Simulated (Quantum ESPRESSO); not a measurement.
# Bands by layer and vacuum level of monolayer T-NbTe2, part 3 of 7

How far below the vacuum do the levels of monolayer T-NbTe2 lie, and where along the normal do they sit? The plain 1×1 cell leaves out the charge-density wave that the real sheet forms. Spin–orbit coupling is left out of the bands unless a step names it.

Quantum ESPRESSO 7.5; DFT, PBEsol, plane waves, ultrasoft GBRV pseudopotentials, scalar-relativistic (the session's first sound run).

So far. Step 2 (The crystal that the slab is cut from): The run ends at a pressure of -3.20 GPa, with forces up to 0.11 eV/Å.

### Step 4. Self-consistent run

The self-consistent run comes first.

The input, scf.in:

```
&control
  calculation = 'scf'
  prefix = 'pes'
  outdir = './tmp'
  pseudo_dir = './pp'
  tprnfor = .true.
/
&system
  ibrav = 0
  nat = 3
  ntyp = 2
  ecutwfc = 40.0
  ecutrho = 200.0
  occupations = 'smearing'
  nbnd = 21
  smearing = 'fd'
  degauss = 0.00367
/
&electrons
  conv_thr = 1.8e-08
  mixing_beta = 0.3
  electron_maxstep = 120
  mixing_mode = 'local-TF'
/
ATOMIC_SPECIES
Te 127.6000 te_pbesol_v1.uspp.F.UPF
Nb 92.9064 nb_pbesol_v1.uspp.F.UPF
CELL_PARAMETERS angstrom
 3.720463970 0.000000000 0.000000000
 -1.860231990 3.222014810 0.000000000
 0.000000000 0.000000000 18.636577900
ATOMIC_POSITIONS crystal
Te 0.333333330 0.666666670 0.596074020
Nb 0.000000000 0.000000000 0.500000000
Te 0.666666670 0.333333330 0.403925980
K_POINTS automatic
12 12 1 0 0 0
```

The run is started by

```bash
OMP_NUM_THREADS=1 mpirun -n 4 pw.x -nk 4 -in scf.in > scf.out
```

What it wrote:

```text
[banner, memory and clock lines left out]
Program PWSCF v.7.5 starts

          URL

     Message from routine setup:
     using ibrav=0 with symmetry is DISCOURAGED, use correct ibrav instead

     G-vector sticks info

     bravais-lattice index     =            0
     lattice parameter (alat)  =       7.0307  a.u.
     unit-cell volume          =    1507.6044 (a.u.)^3
     number of atoms/cell      =            3
     number of atomic types    =            2
     number of electrons       =        25.00
     number of Kohn-Sham states=           21
     kinetic-energy cutoff     =      40.0000  Ry
     charge density cutoff     =     200.0000  Ry
     scf convergence threshold =      1.8E-08
     mixing beta               =       0.3000
     number of iterations used =            8  local-TF  mixing
     Exchange-correlation= SLA  PW   PSX  PSC
                           (   1   4  10   8   0   0   0)

     celldm(1)=   7.030658  celldm(2)=   0.000000  celldm(3)=   0.000000
     celldm(4)=   0.000000  celldm(5)=   0.000000  celldm(6)=   0.000000

     crystal axes: (cart. coord. in units of alat)
               a(1) = (   1.000000   0.000000   0.000000 )
               a(2) = (  -0.500000   0.866025   0.000000 )
               a(3) = (   0.000000   0.000000   5.009208 )

     reciprocal axes: (cart. coord. in units 2 pi/alat)
               b(1) = (  1.000000  0.577351 -0.000000 )
               b(2) = (  0.000000  1.154701  0.000000 )
               b(3) = (  0.000000 -0.000000  0.199632 )

     PseudoPot. # 1 for Te read from file:
     ./pp/te_pbesol_v1.uspp.F.UPF
     Pseudo is Ultrasoft + core correction, Zval =  6.0
     Generated by new atomic code, or converted to UPF format
     Using radial grid of  891 points,  5 beta functions with:
                l(1) =   0
                l(2) =   0
                l(3) =   1
                l(4) =   1
                l(5) =   2
     Q(r) pseudized with  6 coefficients,  rinner =    1.800   1.800   1.800
                                                       1.800   1.800

     PseudoPot. # 2 for Nb read from file:
     ./pp/nb_pbesol_v1.uspp.F.UPF
     Pseudo is Ultrasoft + core correction, Zval = 13.0
     Generated by new atomic code, or converted to UPF format
     Using radial grid of  887 points,  6 beta functions with:
                l(1) =   0
                l(2) =   0
                l(3) =   1
                l(4) =   1
                l(5) =   2
                l(6) =   2
     Q(r) pseudized with  6 coefficients,  rinner =    1.000   1.000   1.000
                                                       1.000   1.000

     atomic species   valence    mass     pseudopotential
     Te                6.00   127.60000     Te( 1.00)
     Nb               13.00    92.90640     Nb( 1.00)

     12 Sym. Ops., with inversion, found

   Cartesian axes

     site n.     atom                  positions (alat units)
         1        Te     tau(   1) = (  -0.0000000   0.5773500   2.9858588  )
         2        Nb     tau(   2) = (   0.0000000   0.0000000   2.5046040  )
         3        Te     tau(   3) = (   0.5000000   0.2886750   2.0233493  )

     number of k points=    19  Fermi-Dirac smearing, width (Ry)=  0.0037
                       cart. coord. in units 2pi/alat
        k(    1) = (   0.0000000   0.0000000   0.0000000), wk =   0.0138889
        k(    2) = (   0.0000000   0.0962251   0.0000000), wk =   0.0833333
        k(    3) = (   0.0000000   0.1924502   0.0000000), wk =   0.0833333
        k(    4) = (   0.0000000   0.2886753   0.0000000), wk =   0.0833333
        k(    5) = (   0.0000000   0.3849004   0.0000000), wk =   0.0833333
        k(    6) = (   0.0000000   0.4811254   0.0000000), wk =   0.0833333
        k(    7) = (   0.0000000  -0.5773505   0.0000000), wk =   0.0416667
        k(    8) = (   0.0833333   0.1443376   0.0000000), wk =   0.0833333
        k(    9) = (   0.0833333   0.2405627   0.0000000), wk =   0.1666667
        k(   10) = (   0.0833333   0.3367878   0.0000000), wk =   0.1666667
        k(   11) = (   0.0833333   0.4330129   0.0000000), wk =   0.1666667
        k(   12) = (   0.0833333   0.5292380   0.0000000), wk =   0.1666667
        k(   13) = (   0.1666667   0.2886753   0.0000000), wk =   0.0833333
        k(   14) = (   0.1666667   0.3849004   0.0000000), wk =   0.1666667
        k(   15) = (   0.1666667   0.4811254   0.0000000), wk =   0.1666667
        k(   16) = (   0.1666667   0.5773505   0.0000000), wk =   0.0833333
        k(   17) = (   0.2500000   0.4330129   0.0000000), wk =   0.0833333
        k(   18) = (   0.2500000   0.5292380   0.0000000), wk =   0.1666667
        k(   19) = (   0.3333333   0.5773505   0.0000000), wk =   0.0277778

     Dense  grid:    72027 G-vectors     FFT dimensions: (  32,  32, 160)

     Smooth grid:    51531 G-vectors     FFT dimensions: (  30,  30, 144)

     Initial potential from superposition of free atoms

     starting charge      24.9971, renormalised to      25.0000

     negative rho (up, down):  2.112E-03 0.000E+00
     Starting wfcs are   21 randomized atomic wfcs

     per-process dynamical memory:    59.5 Mb

     Self-consistent Calculation

     iteration #  1     ecut=    40.00 Ry     beta= 0.30
     Davidson diagonalization with overlap
     ethr =  1.00E-02,  avg # of iterations =  7.8

     Threshold (ethr) on eigenvalues was too large:
     Diagonalizing with lowered threshold

     Davidson diagonalization with overlap
     ethr =  9.33E-04,  avg # of iterations =  1.1

     negative rho (up, down):  1.519E-03 0.000E+00

     total energy              =    -170.90384221 Ry
     estimated scf accuracy    <       0.24310534 Ry

     iteration #  2     ecut=    40.00 Ry     beta= 0.30
     Davidson diagonalization with overlap
     ethr =  9.72E-04,  avg # of iterations =  1.1

     negative rho (up, down):  6.362E-04 0.000E+00

     total energy              =    -170.86661979 Ry
     estimated scf accuracy    <       0.11283268 Ry

     iteration #  3     ecut=    40.00 Ry     beta= 0.30
     Davidson diagonalization with overlap
     ethr =  4.51E-04,  avg # of iterations =  2.2

     negative rho (up, down):  2.617E-04 0.000E+00

     total energy              =    -170.87782446 Ry
     estimated scf accuracy    <       0.02459011 Ry

     iteration #  4     ecut=    40.00 Ry     beta= 0.30
     Davidson diagonalization with overlap
     ethr =  9.84E-05,  avg # of iterations =  6.6

     negative rho (up, down):  1.059E-04 0.000E+00

     total energy              =    -170.87079633 Ry
     estimated scf accuracy    <       0.04460733 Ry

     iteration #  5     ecut=    40.00 Ry     beta= 0.30
     Davidson diagonalization with overlap
     ethr =  9.84E-05,  avg # of iterations =  2.2

     negative rho (up, down):  7.820E-05 0.000E+00

     total energy              =    -170.87757535 Ry
     estimated scf accuracy    <       0.00169967 Ry

     iteration #  6     ecut=    40.00 Ry     beta= 0.30
     Davidson diagonalization with overlap
     ethr =  6.80E-06,  avg # of iterations =  9.3

     negative rho (up, down):  9.167E-05 0.000E+00

     total energy              =    -170.87747019 Ry
     estimated scf accuracy    <       0.00164948 Ry

     iteration #  7     ecut=    40.00 Ry     beta= 0.30
     Davidson diagonalization with overlap
     ethr =  6.60E-06,  avg # of iterations =  2.2

     negative rho (up, down):  1.141E-03 0.000E+00

     total energy              =    -170.87761335 Ry
     estimated scf accuracy    <       0.00031527 Ry

     iteration #  8     ecut=    40.00 Ry     beta= 0.30
     Davidson diagonalization with overlap
     ethr =  1.26E-06,  avg # of iterations =  5.4

     negative rho (up, down):  1.300E-03 0.000E+00

     total energy              =    -170.87770742 Ry
     estimated scf accuracy    <       0.00024929 Ry

     iteration #  9     ecut=    40.00 Ry     beta= 0.30
     Davidson diagonalization with overlap
     ethr =  9.97E-07,  avg # of iterations =  1.7

     negative rho (up, down):  2.201E-03 0.000E+00

     total energy              =    -170.87761581 Ry
     estimated scf accuracy    <       0.00058924 Ry

     iteration # 10     ecut=    40.00 Ry     beta= 0.30
     Davidson diagonalization with overlap
     ethr =  9.97E-07,  avg # of iterations =  3.6

     negative rho (up, down):  2.196E-03 0.000E+00

     total energy              =    -170.87767931 Ry
     estimated scf accuracy    <       0.00001651 Ry

     iteration # 11     ecut=    40.00 Ry     beta= 0.30
     Davidson diagonalization with overlap
     ethr =  6.60E-08,  avg # of iterations =  3.2

     negative rho (up, down):  2.176E-03 0.000E+00

     total energy              =    -170.87768482 Ry
     estimated scf accuracy    <       0.00001347 Ry

     iteration # 12     ecut=    40.00 Ry     beta= 0.30
     Davidson diagonalization with overlap
     ethr =  5.39E-08,  avg # of iterations =  1.7

     negative rho (up, down):  2.204E-03 0.000E+00

     total energy              =    -170.87768585 Ry
     estimated scf accuracy    <       0.00000128 Ry

     iteration # 13     ecut=    40.00 Ry     beta= 0.30
     Davidson diagonalization with overlap
     ethr =  5.13E-09,  avg # of iterations =  1.8

     negative rho (up, down):  2.213E-03 0.000E+00

     total energy              =    -170.87768616 Ry
     estimated scf accuracy    <       0.00000028 Ry

     iteration # 14     ecut=    40.00 Ry     beta= 0.30
     Davidson diagonalization with overlap
     ethr =  1.13E-09,  avg # of iterations =  1.2

     negative rho (up, down):  2.218E-03 0.000E+00

     End of self-consistent calculation

          k = 0.0000 0.0000 0.0000 (  6365 PWs)   bands (ev):

   -54.9845 -31.0667 -31.0666 -31.0307 -12.0378 -11.1601  -4.4681  -1.8903
    -1.8903  -1.5039   0.3374   0.3610   0.3610   1.2710   1.2710   4.0840
     4.1272   4.1272   4.5254   5.0453   5.6348

          k = 0.0000 0.0962 0.0000 (  6397 PWs)   bands (ev):

   -54.9840 -31.0748 -31.0685 -31.0289 -11.9540 -11.1184  -4.3644  -2.3157
    -1.8572  -1.1750  -0.1600   0.0931   0.3187   1.3080   1.5002   3.5858
     4.0126   4.2141   4.6467   5.2145   6.1264

          k = 0.0000 0.1925 0.0000 (  6420 PWs)   bands (ev):

   -54.9825 -31.0972 -31.0737 -31.0239 -11.7126 -10.9994  -4.0685  -2.8653
    -1.7963  -1.3766  -0.8560  -0.2987   0.2009   1.4150   1.7650   2.9328
     3.8408   4.5343   4.9817   5.5698   6.7122

          k = 0.0000 0.2887 0.0000 (  6442 PWs)   bands (ev):

   -54.9804 -31.1275 -31.0807 -31.0170 -11.3473 -10.8210  -3.6753  -3.2984
    -2.5833  -1.8129  -0.9917  -0.5047  -0.0866   1.5598   1.8185   2.9268
     3.8111   5.0144   5.4577   5.9927   6.3831

          k = 0.0000 0.3849 0.0000 (  6442 PWs)   bands (ev):

   -54.9783 -31.1576 -31.0877 -31.0101 -10.9377 -10.6043  -3.9665  -3.5293
    -3.0207  -1.9441  -1.4062  -0.4892  -0.3365   1.7621   1.8066   3.4255
     3.8768   5.3168   5.6203   5.8176   6.3446

          k = 0.0000 0.4811 0.0000 (  6430 PWs)   bands (ev):

   -54.9768 -31.1795 -31.0928 -31.0051 -10.6464 -10.3570  -4.6888  -3.7676
    -2.7817  -2.0800  -1.6494  -0.4677  -0.4076   1.7291   2.0923   3.8542
     3.9366   4.8017   5.1728   6.3081   6.6076

          k = 0.0000-0.5774 0.0000 (  6464 PWs)   bands (ev):

   -54.9763 -31.1875 -31.0947 -31.0033 -10.5584 -10.2225  -4.9907  -3.8135
    -2.7994  -2.1334  -1.6069  -0.5203  -0.3720   1.7270   2.2301   3.8086
     3.9576   4.6832   5.3065   5.9240   7.2474

          k = 0.0833 0.1443 0.0000 (  6403 PWs)   bands (ev):

   -54.9829 -31.0897 -31.0725 -31.0255 -11.7912 -11.0381  -4.1634  -2.7166
    -1.8388  -1.0220  -0.8387  -0.3404   0.3396   1.4447   1.5991   3.2268
     3.6789   4.4332   4.8773   5.4668   6.6727

          k = 0.0833 0.2406 0.0000 (  6419 PWs)   bands (ev):

[...]
3.4935   4.8274   5.3057   5.8562   7.2092

          k = 0.0833 0.3368 0.0000 (  6444 PWs)   bands (ev):

[...]
3.7195   5.3783   5.7713   6.2918   6.5073

          k = 0.0833 0.4330 0.0000 (  6435 PWs)   bands (ev):

[...]
4.0073   5.2437   5.7901   6.1870   6.8008

          k = 0.0833 0.5292 0.0000 (  6449 PWs)   bands (ev):

[...]
3.9386   4.9971   5.4887   6.6283   6.9545

          k = 0.1667 0.2887 0.0000 (  6443 PWs)   bands (ev):

[...]
3.6341   5.2949   5.7887   6.2877   7.1178

          k = 0.1667 0.3849 0.0000 (  6442 PWs)   bands (ev):

[...]
4.0060   5.8122   6.0625   6.5162   6.7438

          k = 0.1667 0.4811 0.0000 (  6459 PWs)   bands (ev):

[...]
4.1085   5.4543   6.0772   6.6202   7.1492

          k = 0.1667 0.5774 0.0000 (  6473 PWs)   bands (ev):

   -54.9758 -31.1771 -31.1138 -31.0017 -10.4222 -10.2005  -4.6823  -3.7689
    -2.7012  -2.4574  -2.0906  -1.6999   0.5777   1.7676   1.9910   2.9804
     3.9137   5.5488   5.6921   7.0621   7.4938

          k = 0.2500 0.4330 0.0000 (  6457 PWs)   bands (ev):

   -54.9763 -31.1644 -31.1181 -31.0033 -10.4377 -10.3922  -4.1095  -3.7426
    -2.6900  -2.5155  -2.4596  -1.6796   1.0438   1.2313   2.0594   2.5691
     4.1761   5.7886   6.1256   6.6094   7.0667

          k = 0.2500 0.5292 0.0000 (  6470 PWs)   bands (ev):

   -54.9755 -31.1654 -31.1306 -31.0008 -10.3097 -10.2210  -4.2923  -3.7608
    -3.1284  -2.5560  -2.2761  -1.9544   1.0268   1.5180   1.8687   2.8596
     3.9007   5.5069   6.2450   6.8459   7.7453

          k = 0.3333 0.5774 0.0000 (  6501 PWs)   bands (ev):

   -54.9753 -31.1505 -31.1505 -30.9999 -10.2113 -10.2113  -3.8977  -3.7709
    -3.7709  -2.5115  -2.1870  -2.1870   1.4331   1.4728   1.4728   3.3796
     3.3796   5.3335   6.8982   6.8982   7.3604

     the Fermi energy is     0.3160 ev

!    total energy              =    -170.87768617 Ry
     estimated scf accuracy    <       0.00000002 Ry
     smearing contrib. (-TS)   =      -0.00153458 Ry
     internal energy E=F+TS    =    -170.87615159 Ry

     The total energy is F=E-TS. E is the sum of the following terms:
     one-electron contribution =    -634.92448545 Ry
     hartree contribution      =     318.63122862 Ry
     xc contribution           =     -46.98935673 Ry
     ewald contribution        =     192.40646197 Ry

     convergence has been achieved in  14 iterations

     negative rho (up, down):  2.218E-03 0.000E+00

     Forces acting on atoms (cartesian axes, Ry/au):

     atom    1 type  1   force =     0.00000000    0.00000000    0.00320776
     atom    2 type  2   force =     0.00000000    0.00000000    0.00000000
     atom    3 type  1   force =     0.00000000   -0.00000000   -0.00320776

     Total force =     0.004536     Total SCF correction =     0.000240

     XML data file, charge density, pseudopotentials, collected wavefunctions

                                        0.00s GPU  (     343 calls)
```

Run time: 16 s. Hardware: 4 MPI ranks of Intel Xeon 6975P-C (Granite Rapids), shared host.

This step gave:

```yaml
free_energy: -2324.9094 eV
fermi_energy: 0.3160 eV
```

### Step 5. Planar potential and vacuum level

pp.x writes the bare plus Hartree potential and average.x takes its planar mean, whose flat part in the vacuum is the vacuum level.

The input, pp.in:

```
&inputpp
  prefix = 'pes'
  outdir = './tmp'
  filplot = 'v.dat'
  plot_num = 11
/
```

The input, average.in:

```
1
v.dat
1.0
400
3
3.779
```

The run is started by

```bash
OMP_NUM_THREADS=1 pp.x -in pp.in > pp.out
OMP_NUM_THREADS=1 average.x < average.in > average.out
```

What it wrote:

```text
[banner, memory and clock lines left out]
Program POST-PROC v.7.5 starts

          URL

     ./tmp/pes.save/

     IMPORTANT: XC functional enforced from input :
     Exchange-correlation= PBESOL
                           (   1   4  10   8   0   0   0)
     Any further DFT definition will be discarded
     Please, verify this is what you really want

     G-vector sticks info

     negative rho (up, down):  2.218E-03 0.000E+00

     Calling punch_plot, plot_num =  11
     Writing data to file  v.dat
     Message from routine chdens:
     namelist plot not found or invalid, exiting
```

It took 3 s on 1 MPI rank.

Numbers from this step:

| Property | Result |
| --- | --- |
| work function, upper face | 4.696 eV |
| work function, lower face | 4.696 eV |

From the Fermi level. Table of planar mean, electrostatic potential by z:

z (Å), planar mean, electrostatic potential (eV) and a bar from the least value:
```
      0.0        4.7 ##################
      0.5        4.7 ##################
      1.0        4.7 ##################
      1.5        4.7 ##################
      2.0        4.7 ##################
      2.5        4.7 ##################
      3.0        4.7 ##################
      3.5        4.7 ##################
      4.0        4.7 ##################
      4.5        4.7 ##################
      5.0        4.6 ##################
      5.5        4.5 ##################
      6.0        3.9 #################
      6.5        1.5 ###############
      7.0        9.0 #####################
      7.5       20.1 ##############################
      8.0        9.7 ######################
      8.5       -4.1 ###########
      9.0      -15.0 ##
      9.5      -18.1 
     10.0       -6.0 #########
     10.5        4.6 ##################
     11.0       19.4 #############################
     11.5       13.4 #########################
     12.0        1.3 ###############
     12.5        3.5 #################
     13.0        4.4 ##################
     13.5        4.6 ##################
     14.0        4.7 ##################
     14.5        4.7 ##################
     15.0        4.7 ##################
     15.5        4.7 ##################
     16.0        4.7 ##################
     16.5        4.7 ##################
     17.0        4.7 ##################
     17.5        4.7 ##################
     18.0        4.7 ##################
     18.5        4.7 ##################
```

[end of part 3 of 7]

[Logs are printed without paths, hosts, clocks, repeated set-up lines and the standing remarks that a program may print on its own settings, such as how far it seeks lower states.]

[Hosts, paths, dates, database ids (printed as entryN), source tags and the programs' standing remarks are cut or masked in the printed files.]

[Maps of the electrostatic potential energy from the unnamed code leave out the sawtooth potential of an applied field or a dipole correction, so their vacuum need not be flat; work functions include it.]
